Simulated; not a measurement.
# Charge state 0 of Si_Zr in ZrO2 (P2_1/c)

One charge state (0) of a substitutional impurity in ZrO2 (P2_1/c), run in a cell of 96 host atoms with 1 Zr taken out and 1 Si put in.

Calculated with an electronic-structure code; plane-wave PAW DFT, r2SCAN; relaxation and single points of a defect supercell.

## Step 1: Starting point

The cell holds 96 atoms: 31 Zr, 64 O and 1 Si. Its edges and angles: a = 10.304 Å, b = 10.454 Å, c = 10.658 Å, α = 90.0°, β = 99.4°, γ = 90.0°. It derives from ZrO2 (space group P2_1/c). Nearest the centre at fractional (0.638, 0.521, 0.605): Si88 at 0.00 Å, O90 at 2.05 Å, O24 at 2.07 Å, O68 at 2.15 Å, O77 at 2.16 Å, O91 at 2.17 Å, O93 at 2.26 Å, O58 at 2.27 Å.

Known beforehand: the electronic dielectric constant, principal values (4.99, 5.46, 5.48), and the static one, principal values (17.55, 22.75, 24.92), computed on the host (DFPT, PBEsol, on the r2SCAN cell), and a cell off the functional's own equilibrium shifts the ionic part.

The cell's shortest repeat is 10.3 Å.

## Step 2: Relaxing the atoms, r2SCAN

Each atom starts 0.05 Å or so off its site in a random direction. Forces are taken at one point at (¼, ¼, ¼).

Input file q0.relax/input.yaml:

```yaml
crystal:
  lattice:
    - [10.30448712, 0.0, 0.00352834]
    - [0.0, 10.45403705, 0.0]
    - [-1.74354127, 0.0, 10.51483505]
  atoms:
    - { symbol: Zr, position: [0.36192815, 0.47894413, 0.39512011] }
    - { symbol: Zr, position: [0.36192815, 0.27105587, 0.14512011] }
[... 7 atom lines left out ...]
    - { symbol: O, position: [0.22480158, 0.37131398, 0.48895345] }
    - { symbol: O, position: [0.4653976, 0.33315554, 0.32798761] }
[... 1 atom line left out ...]
    - { symbol: Zr, position: [0.36192815, 0.47894413, 0.89512011] }
    - { symbol: Zr, position: [0.36192815, 0.27105587, 0.64512011] }
[... 8 atom lines left out ...]
    - { symbol: O, position: [0.4653976, 0.33315554, 0.82798761] }
    - { symbol: O, position: [0.4653976, 0.41684446, 0.57798761] }
[... 4 atom lines left out ...]
    - { symbol: O, position: [0.0346024, 0.58315554, 0.42201239] }
[... 3 atom lines left out ...]
    - { symbol: O, position: [0.27519842, 0.62131398, 0.26104655] }
[... 1 atom line left out ...]
    - { symbol: O, position: [0.4653976, 0.83315554, 0.32798761] }
[... 2 atom lines left out ...]
    - { symbol: Zr, position: [0.36192815, 0.77105587, 0.64512011] }
[... 2 atom lines left out ...]
    - { symbol: O, position: [0.0346024, 0.58315554, 0.92201239] }
    - { symbol: O, position: [0.0346024, 0.66684446, 0.67201239] }
    - { symbol: O, position: [0.27519842, 0.62868602, 0.51104655] }
[... 1 atom line left out ...]
    - { symbol: O, position: [0.27519842, 0.62131398, 0.76104655] }
[... 1 atom line left out ...]
    - { symbol: O, position: [0.4653976, 0.83315554, 0.82798761] }
    - { symbol: O, position: [0.4653976, 0.91684446, 0.57798761] }
    - { symbol: Zr, position: [0.86192815, 0.47894413, 0.39512011] }
[... 1 atom line left out ...]
    - { symbol: Zr, position: [0.63807185, 0.22894413, 0.35487989] }
[... 4 atom lines left out ...]
    - { symbol: O, position: [0.72480158, 0.37868602, 0.23895345] }
[... 1 atom line left out ...]
    - { symbol: O, position: [0.72480158, 0.37131398, 0.48895345] }
[... 2 atom lines left out ...]
    - { symbol: Zr, position: [0.86192815, 0.47894413, 0.89512011] }
    - { symbol: Zr, position: [0.86192815, 0.27105587, 0.64512011] }
    - { symbol: Zr, position: [0.63807185, 0.22894413, 0.85487989] }
[... 2 atom lines left out ...]
    - { symbol: O, position: [0.5346024, 0.16684446, 0.67201239] }
    - { symbol: O, position: [0.77519842, 0.12868602, 0.51104655] }
    - { symbol: O, position: [0.72480158, 0.37868602, 0.73895345] }
    - { symbol: O, position: [0.77519842, 0.12131398, 0.76104655] }
    - { symbol: O, position: [0.72480158, 0.37131398, 0.98895345] }
    - { symbol: O, position: [0.9653976, 0.33315554, 0.82798761] }
    - { symbol: O, position: [0.9653976, 0.41684446, 0.57798761] }
[... 2 atom lines left out ...]
    - { symbol: Zr, position: [0.63807185, 0.72894413, 0.35487989] }
[... 1 atom line left out ...]
    - { symbol: O, position: [0.5346024, 0.58315554, 0.42201239] }
    - { symbol: O, position: [0.5346024, 0.66684446, 0.17201239] }
    - { symbol: O, position: [0.77519842, 0.62868602, 0.01104655] }
[... 1 atom line left out ...]
    - { symbol: O, position: [0.77519842, 0.62131398, 0.26104655] }
    - { symbol: O, position: [0.72480158, 0.87131398, 0.48895345] }
[... 3 atom lines left out ...]
    - { symbol: Zr, position: [0.86192815, 0.77105587, 0.64512011] }
    - { symbol: Zr, position: [0.63807185, 0.72894413, 0.85487989] }
    - { symbol: Si, position: [0.63807185, 0.52105587, 0.60487989] }
    - { symbol: O, position: [0.5346024, 0.58315554, 0.92201239] }
    - { symbol: O, position: [0.5346024, 0.66684446, 0.67201239] }
    - { symbol: O, position: [0.77519842, 0.62868602, 0.51104655] }
    - { symbol: O, position: [0.72480158, 0.87868602, 0.73895345] }
    - { symbol: O, position: [0.77519842, 0.62131398, 0.76104655] }
[... 2 atom lines left out ...]
    - { symbol: O, position: [0.9653976, 0.91684446, 0.57798761] }
  host:
    repeats: [2, 2, 2]
    atoms:
      - { symbol: Zr, position: [0.7238563, 0.95788826, 0.79024022] }
      - { symbol: Zr, position: [0.7238563, 0.54211174, 0.29024022] }
      # ... 10 more atoms of the perfect host
basis:
  ecutwfc: 500
  xc_grid: 2
hamiltonian:
  xc: r2scan
  pseudopotentials: { kind: paw, paw: { folder: soft_1 } }
kpoints:
  mp_grid: { grid: [1, 1, 1], shift: [0.25, 0.25, 0.25] }
scf:
  occupations: { method: fixed }
  max_iter: 100
output:
  forces: true
  charged_corrections:
    epsilon: [[5.41, 0.0, 0.17], [0.0, 5.46, 0.0], [0.17, 0.0, 5.06]]
    static_epsilon: [[24.57, 0.0, 1.56], [0.0, 22.75, 0.0], [1.56, 0.0, 17.9]]
    defect_position: [0.638072, 0.521056, 0.60488]
relax:
  f_tol: 0.02
  max_steps: 80
  random_displacement: { amplitude: 0.05, seed: 937 }
checkpoint:
  write: "../q0.relax.run"
  compress: false
  write_wavefunctions: true
  write_every: 100000
```

Launch:

```
dft run input.yaml --threads 8 --pin off --max-ram 15073MiB --backend cpu --events-out ev --progress --plain --runs-dir out
```

Numbers of over 12 decimals in the logs are rounded to 6 here.

Output:

```text
[... repeated set-up lines and file paths are left out, and long positions are rounded to six places ...]
Engine: dft, aarch64-unknown-linux-gnu
Pseudopotentials: kind: paw
Pseudopotential: Zr, paw, valence charge 12, recommended cutoff 500 eV (meta_gga), soft_1/Zr.paw
Pseudopotential: O, paw, valence charge 6, recommended cutoff 500 eV (meta_gga), soft_1/O.paw
Pseudopotential: Si, paw, valence charge 4, recommended cutoff 500 eV (meta_gga), soft_1/Si.paw
Functional definition: r2SCAN
  parameter k0 = 0.174
  parameter k1 = 0.065
  parameter a1 = 4.9479
  exchange = r2scan_x(k0 = k0, k1 = k1, a1 = a1)
  correlation = r2scan_c
Crystal: 96 atoms, lattice volume = 1132.759 Å³
Basis set: ecut = 500 eV, 28759 PW (Γ), exchange–correlation on 160×160×160 points (8 copies of the dense FFT grid, shifted against one another)
Bands: 476, of which v1, the nominal top of the filled ones, is band 380 counted from 1 (379 counted from 0)
Symmetry: 1 space group operations
k-points: 1
Non-local potential: Zr, projectors of the file, l = 0: 3, l = 1: 2, l = 2: 2, l = 3: 1
Non-local potential: O, projectors of the file, l = 0: 2, l = 1: 2, l = 2: 1
Non-local potential: Si, projectors of the file, l = 0: 2, l = 1: 2, l = 2: 1
PAW form: soft (Blöchl's): semilocal exchange-correlation on the pseudo side does not see the compensation charge
PAW frozen core: Zr, regenerated for the run's functional (the file was generated under x = pbe(κ = 0.804, μ = 0.219515), c = pbe(β = 0.066725))
PAW frozen core: O, regenerated for the run's functional (the file was generated under x = pbe(κ = 0.804, μ = 0.219515), c = pbe(β = 0.066725))
PAW frozen core: Si, regenerated for the run's functional (the file was generated under x = pbe(κ = 0.804, μ = 0.219515), c = pbe(β = 0.066725))
PAW one-centre angular grid: Zr, 590 points (default); XC on 160 Gauss nodes
PAW one-centre angular grid: O, 302 points (default); XC on 160 Gauss nodes
PAW one-centre angular grid: Si, 302 points (default); XC on 160 Gauss nodes
Initial density: superposition of atomic densities (chi_scale 0.1, normalization cell, long waves kept (reshape's long-wave potential 0.32 eV rms))
Initial wavefunctions: pseudopotential atomic-orbital guess
Functional: x = r2scan, c = r2scan; τ floored in thin density (d = 2e-4 eV/Å³)
SCF iter   1: F=—  HF=-167260.253492 eV  |F-HF|=—  |Δ(HF+E_count)|=         —  Δρ=6.51e-2  dr2=6.24e1  dr2_τ=8.63e0  ethr=3.10e-3  ⟨swp⟩=4.0  Hψ=1292  notcnv=0  defer=92
preconditioner: auto → Resta (q_TF=auto, 2.553 Å⁻¹)  ε∞=3.7  [insulator: Δε(μ)=3.168 eV  Ē_g=17.712 eV  n_scr=316 (ndim 8)  ℏωp=29.1 eV  f_vac=0.000  ε∞_Penn≈3.7]
SCF iter   2: F=—  HF=-167257.210074 eV  |F-HF|=—  |Δ(HF+E_count)|=    3.04e0  Δρ=3.67e-2  dr2=1.29e1  dr2_τ=1.39e0  ethr=3.10e-3  ⟨swp⟩=5.0  Hψ=777  notcnv=0  defer=92
SCF iter   3: F=—  HF=-167259.069459 eV  |F-HF|=—  |Δ(HF+E_count)|=    1.86e0  Δρ=1.42e-2  dr2=2.61e0  dr2_τ=2.47e-1  ethr=1.70e-3  ⟨swp⟩=4.0  Hψ=707  notcnv=0  defer=94
SCF iter   4: F=—  HF=-167259.044891 eV  |F-HF|=—  |Δ(HF+E_count)|=   2.46e-2  Δρ=3.78e-3  dr2=1.74e-1  dr2_τ=1.47e-2  ethr=3.43e-4  ⟨swp⟩=3.0  Hψ=734  notcnv=0  defer=94
SCF iter   5: F=—  HF=-167259.070563 eV  |F-HF|=—  |Δ(HF+E_count)|=   2.57e-2  Δρ=1.85e-3  dr2=3.25e-2  dr2_τ=3.82e-3  ethr=2.29e-5  ⟨swp⟩=4.0  Hψ=646  notcnv=0  defer=94
SCF iter   6: F=—  HF=-167259.067461 eV  |F-HF|=—  |Δ(HF+E_count)|=   3.10e-3  Δρ=6.20e-4  dr2=3.64e-3  dr2_τ=4.33e-4  ethr=4.28e-6  ⟨swp⟩=3.0  Hψ=766  notcnv=0  defer=94
SCF iter   7: F=—  HF=-167259.065989 eV  |F-HF|=—  |Δ(HF+E_count)|=   1.47e-3  Δρ=2.11e-4  dr2=4.44e-4  dr2_τ=5.52e-5  ethr=4.79e-7  ⟨swp⟩=2.0  Hψ=641  notcnv=0  defer=94
SCF iter   8: F=—  HF=-167259.066022 eV  |F-HF|=—  |Δ(HF+E_count)|=   3.27e-5  Δρ=8.59e-5  dr2=7.66e-5  dr2_τ=8.58e-6  ethr=5.85e-8  ⟨swp⟩=2.0  Hψ=640  notcnv=0  defer=94
SCF iter   9: F=-167259.066020 eV  HF=-167259.066019 eV  |F-HF|=1.13e-6  |Δ(HF+E_count)|=   2.59e-6  Δρ=2.21e-5  dr2=4.07e-6  dr2_τ=6.18e-7  ethr=1.32e-9  ⟨swp⟩=3.0  Hψ=1582  notcnv=0
SCF 1 converged in 9 iterations: F = -167259.066020 eV  dr2 = 4.07e-6
  greatest PAW one-centre occupation: 1.005 electrons in one spin orbital (limit 2), on the Zr atom at site 63 (counted from 0), in its partial waves of l = 0
relax step   1: F+E_penalty+E_count = -167259.06602031 eV  Δ(F+E_penalty+E_count) = +0.000e0 eV  max|allowed force component| = 2.633e0 eV/Å  Δτ_max = 0.0000 Å  (9 SCF iters, dr2 threshold 1.00e-5 eV, accepted)
[... the SCF cycles and remarks between the steps are left out from here to the last step ...]
relax step   2: F+E_penalty+E_count = -167261.38760375 eV  Δ(F+E_penalty+E_count) = -2.322e0 eV  max|allowed force component| = 1.505e0 eV/Å  Δτ_max = 0.1960 Å  (6 SCF iters, dr2 threshold 1.00e-4 eV, accepted)
relax step   3: F+E_penalty+E_count = -167262.28836325 eV  Δ(F+E_penalty+E_count) = -9.008e-1 eV  max|allowed force component| = 1.032e0 eV/Å  Δτ_max = 0.0921 Å  (6 SCF iters, dr2 threshold 1.00e-4 eV, accepted)
relax step   4: F+E_penalty+E_count = -167262.98586998 eV  Δ(F+E_penalty+E_count) = -6.975e-1 eV  max|allowed force component| = 1.081e0 eV/Å  Δτ_max = 0.2000 Å  (6 SCF iters, dr2 threshold 1.00e-4 eV, accepted)
relax step   5: F+E_penalty+E_count = -167263.38878072 eV  Δ(F+E_penalty+E_count) = -4.029e-1 eV  max|allowed force component| = 4.262e-1 eV/Å  Δτ_max = 0.1904 Å  (6 SCF iters, dr2 threshold 1.00e-4 eV, accepted)
relax step   6: F+E_penalty+E_count = -167263.64031512 eV  Δ(F+E_penalty+E_count) = -2.515e-1 eV  max|allowed force component| = 2.149e-1 eV/Å  Δτ_max = 0.2000 Å  (7 SCF iters, dr2 threshold 2.83e-5 eV, accepted)
relax step   7: F+E_penalty+E_count = -167263.68617810 eV  Δ(F+E_penalty+E_count) = -4.586e-2 eV  max|allowed force component| = 1.470e-1 eV/Å  Δτ_max = 0.1144 Å  (7 SCF iters, dr2 threshold 7.18e-6 eV, accepted)
relax step   8: F+E_penalty+E_count = -167263.69174214 eV  Δ(F+E_penalty+E_count) = -5.564e-3 eV  max|allowed force component| = 6.690e-2 eV/Å  Δτ_max = 0.0286 Å  (6 SCF iters, dr2 threshold 5.50e-6 eV, accepted)
relax step   9: F+E_penalty+E_count = -167263.69309639 eV  Δ(F+E_penalty+E_count) = -1.354e-3 eV  max|allowed force component| = 6.765e-3 eV/Å  Δτ_max = 0.0061 Å  (5 SCF iters, dr2 threshold 9.26e-7 eV, accepted)
iter 1 solved again at ethr=5.46e-11 eV; its pass at ethr=3.10e-3 eV (dr2=4.15e-7 eV) is discarded
SCF iter   1: F=—  HF=-167263.693096 eV  |F-HF|=—  |Δ(HF+E_count)|=         —  Δρ=7.71e-6  dr2=4.15e-7  dr2_τ=4.66e-8  ethr=5.46e-11  ⟨swp⟩=1.0  Hψ=1153  notcnv=0  defer=88
SCF iter   2: F=—  HF=-167263.693096 eV  |F-HF|=—  |Δ(HF+E_count)|=   1.52e-7  Δρ=4.40e-6  dr2=1.49e-7  dr2_τ=1.44e-8  ethr=5.46e-11  ⟨swp⟩=2.0  Hψ=644  notcnv=0  defer=88
SCF iter   3: F=-167263.693096 eV  HF=-167263.693096 eV  |F-HF|=2.35e-8  |Δ(HF+E_count)|=   1.23e-7  Δρ=2.28e-6  dr2=4.97e-8  dr2_τ=6.60e-9  ethr=1.32e-11  ⟨swp⟩=4.0  Hψ=1432  notcnv=0
SCF 10 converged in 3 iterations: F = -167263.693096 eV  dr2 = 4.97e-8
relax step  10: F+E_penalty+E_count = -167263.69309645 eV  Δ(F+E_penalty+E_count) = -6.374e-8 eV  max|allowed force component| = 6.770e-3 eV/Å  Δτ_max = 0.0000 Å  (3 SCF iters, accepted)
NSCF: frozen V_eff on 1 k-points
the band table was solved once a step of the walk had ended and its energy, with any forces and stress, was formed, with the checks that follow a solve (1965 applications of the Hamiltonian). They found nothing against the state; [...]
iter 1 solved again at ethr=6.55e-12 eV; its pass at ethr=3.10e-3 eV (dr2=4.98e-8 eV) is discarded
SCF iter   1: F=—  HF=-167263.693096 eV  |F-HF|=—  |Δ(HF+E_count)|=         —  Δρ=2.28e-6  dr2=4.98e-8  dr2_τ=6.60e-9  ethr=6.55e-12  ⟨swp⟩=1.0  Hψ=1323  notcnv=0
SCF iter   2: F=-167263.693096 eV  HF=-167263.693096 eV  |F-HF|=2.56e-9  |Δ(HF+E_count)|=   2.56e-9  Δρ=7.88e-7  dr2=7.05e-9  dr2_τ=1.40e-9  ethr=6.55e-12  ⟨swp⟩=4.0  Hψ=1224  notcnv=0
SCF 11 converged in 2 iterations: F = -167263.693096 eV  dr2 = 7.05e-9
NSCF: frozen V_eff on 1 k-points
the band table was solved once a step of the walk had ended and its energy, with any forces and stress, was formed, with the checks that follow a solve (1330 applications of the Hamiltonian). They found nothing against the state; [...]
SCF converged after 2 iterations
Free energy (F): -167263.693096 eV
Harris-Foulkes:  -167263.693096 eV  (|F-HF|=2.56e-9)
Internal energy: -167263.693096 eV  (E = F + TS)
E sigma→0 (E₀):  -167263.693096 eV
Fermi energy:    9.831554 eV
--- Per-component energies (eV) ---
  E_band       = -3632.943062
  E_kinetic    = 20763.533839
  E_local      = -39786.893364  (includes V_loc(G=0)·N_el)
  E_nonlocal   = 5543.766055
  E_hartree    = 13915.511826
  E_xc         = -9287.433602
  E_vxc        = -12960.396301  (∫ρ·V_xc dr)
  E_paw        = -103457.060593  (= ΣΔE_a)
  E_vpaw       = -5816.287206  (= ΣTr[D̂ρ^β])
  E_aug_tail   = 0.017135  (compensation charges beyond the density's cutoff)
  E_vtau       = 792.292831  (kinetic-family band-sum trace: ∫τ·v_τ [+ j·A + Jᵃ·Aᵃ] dr)
  E_ewald      = -54947.906730
  E_core_change = -7.227662  (= ΣΔE_core)
  E_smearing   = -0.000000  (= −TS)
  E_closure    = -0.000000  (closes the sum)
  Σ components = -167263.693096   (vs F -167263.693096, Δ=0.00e0)
--- Forces (eV/Å), atoms counted from 1 ---
  atom   1  Zr    -0.00532512     0.00285506    -0.00487277
  atom   2  Zr    -0.00088651     0.00081729    -0.00014351
  [... 21 atoms left out ...]
  atom  24  O      0.00437657     0.00488206     0.00108818
  [... 33 atoms left out ...]
  atom  58  O      0.00037372     0.00088435     0.00276222
  [... 9 atoms left out ...]
  atom  68  O     -0.00037753     0.00181802    -0.00353705
  [... 8 atoms left out ...]
  atom  77  O     -0.00049862    -0.00391262     0.00259808
  [... 9 atoms left out ...]
  atom  87  Zr    -0.00390861     0.00191145     0.00332216
  atom  88  Si    -0.00185510     0.00169318    -0.00022472
  [... 1 atom left out ...]
  atom  90  O      0.00405439    -0.00673922    -0.00029273
  atom  91  O     -0.00326141    -0.00279834    -0.00010930
  [... 1 atom left out ...]
  atom  93  O      0.00274953    -0.00151930     0.00006235
  [... 3 atoms left out ...]
  max |Σ_I F_I| component: 2.79e-3 eV/Å
--- Band table (eV) ---
  k-point 0: bands = ["-39.3745", "-39.2925", "-39.2793", "-39.2524", [... 468 left out ...] "17.3290", "17.3503", "17.3969", "17.4440"]
--- Relaxed structure (10 steps of the walk, 10 accepted, 0 SCFs on fresh bases) ---
  F+E_penalty+E_count = -167263.69309645 eV   max|allowed force component| = 6.770e-3 eV/Å
  atoms:
    - { symbol: Zr, position: [0.362129, 0.475413, 0.392963] }
    - { symbol: Zr, position: [0.360572, 0.268379, 0.142145] }
    [... 21 atoms left out ...]
    - { symbol: O, position: [0.478902, 0.419245, 0.577782] }
    [... 33 atoms left out ...]
    - { symbol: O, position: [0.730483, 0.359787, 0.476264] }
    [... 9 atoms left out ...]
    - { symbol: O, position: [0.714988, 0.425153, 0.707458] }
    [... 8 atoms left out ...]
    - { symbol: O, position: [0.536316, 0.576920, 0.438387] }
    [... 9 atoms left out ...]
    - { symbol: Zr, position: [0.640643, 0.726567, 0.860218] }
    - { symbol: Si, position: [0.613407, 0.525909, 0.594851] }
    [... 1 atom left out ...]
    - { symbol: O, position: [0.549835, 0.647228, 0.673725] }
    - { symbol: O, position: [0.752577, 0.611302, 0.538391] }
    [... 1 atom left out ...]
    - { symbol: O, position: [0.798023, 0.651784, 0.791982] }
    [... 3 atoms left out ...]
```

Wall time 3.4 min (8 threads of Arm Neoverse V2, shared host); peak memory 4.1 GiB.

Relaxation path:

```
step  energy less that of the first step (eV)  largest force component (eV/Å)
   1                                   0.0000                          2.6328
   2                                  -2.3216                          1.5055
   3                                  -3.2223                          1.0322
   4                                  -3.9199                          1.0808
   5                                  -4.3228                          0.4262
   6                                  -4.5743                          0.2149
   7                                  -4.6202                          0.1470
   8                                  -4.6257                          0.0669
   9                                  -4.6271                          0.0068
  10                                  -4.6271                          0.0068
```

The atoms that moved most (Å, from the sites as typed, ahead of the random displacement, the mean shift of all atoms taken out):

```
atom      dx      dy      dz  length
 O68  -0.045   0.489  -0.329   0.591
 O93   0.183   0.322   0.327   0.494
 O91  -0.279  -0.178   0.289   0.440
Si88  -0.235   0.054  -0.104   0.263
 O90   0.155  -0.202   0.020   0.255
 O58   0.082  -0.117  -0.132   0.194
 O77  -0.009  -0.062   0.174   0.185
 O78  -0.062  -0.114   0.127   0.181
```

The largest force component ends at 0.0068 eV/Å, within the tolerance of 0.02 eV/Å. The energy fell by 4.63 eV, counted from the randomly displaced start.

Neighbours of Si88 at the end:

```
atom  distance (Å)
 O90         1.710
 O24         1.765
 O68         1.799
 O77         1.807
 O91         1.870
 O58         2.563
 O93         2.909
 Zr1         3.130
```

(Part 1 of 2 ends here.)

[Logs are printed without paths, hosts, clocks, repeated set-up lines and the standing remarks that a program may print on its own settings, such as how far it seeks lower states.]

[Hosts, paths, dates, database ids (printed as entryN), source tags and the programs' standing remarks are cut or masked in the printed files.]

[A defect's name tells the site on which it was built; relaxed atoms can leave that site.]

[For some hosts the program warned that the k-mesh of the response run may be too coarse for force constants and the static dielectric constant; such warnings are not shown here.]
